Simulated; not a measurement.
Records of electronic-structure calculations.

**Polarisability and absorbance of two-dimensional Nb2CSe2 (model structure)**

The cell holds 5 atoms: 2 Nb, 2 Se and 1 C. Its edges and angles: a = 3.325 Å, b = 3.325 Å, c = 20.950 Å, α = 90.0°, β = 90.0°, γ = 60.0°. All S replaced by Se in a single layer of Nb2CS2. Vacuum lies along c.

```xyz
5
Lattice="3.3255 0.0000 0.0000 1.6627 2.8800 0.0000 0.0000 0.0000 20.9500" Properties=species:S:1:pos:R:3
Nb    1.6627    0.9600    9.3129
Nb    3.3255    1.9200   11.6371
Se    1.6627    0.9600   13.4491
Se    3.3255    1.9200    7.5009
C     0.0000    0.0000   10.4750
```

```
method                    : DFT, PBE, plane-wave PAW, default files, scalar-relativistic, independent-particle optical response without local fields (and 2 further levels or steps)
program                   : unnamed code
settings of one run       : response mesh 18×18×1, line width 0.1 eV, carrier damping 0.03 eV, cutoff 420 eV, Fermi-Dirac occupations, smearing width 0.05 eV, geometry relaxed
cost                      : 3 runs, 46 s in all on 4 threads of Intel Xeon 6975P-C (Granite Rapids), shared host (the runs of this entry)
notes                     : Values taken over the cell’s volume include its vacuum. The program’s warnings: optics band completion and optics on partly filled bands. The Fermi-Dirac width of 0.05 eV acts as an electron temperature of 580 K in the carriers’ term. The carriers’ damping of 0.03 eV is typed, not computed; it shapes the response at the lowest energies. The run has no spin polarisation; magnetic order or correlation, untested here, could change the spectrum.
gap on the path           : 0 eV
strongest absorbance peak : 3.46 eV
peak absorbance           : 23.2 %
```

At this level (PBE, independent particles) the Nb2CSe2 sheet is metallic or nearly so and absorbs 7.9 % of green light at normal incidence. In the base run the highest peak of the absorbance, the carriers’ rise at the lowest energies apart, is 23.2 % of normally incident light, at 3.46 eV (E ∥ x, up to 20 eV).

[Logs are printed without paths, hosts, clocks, repeated set-up lines and the standing remarks that a program may print on its own settings, such as how far it seeks lower states.]

[Hosts, paths, dates, database ids (printed as entryN), source tags and the programs' standing remarks are cut or masked in the printed files.]
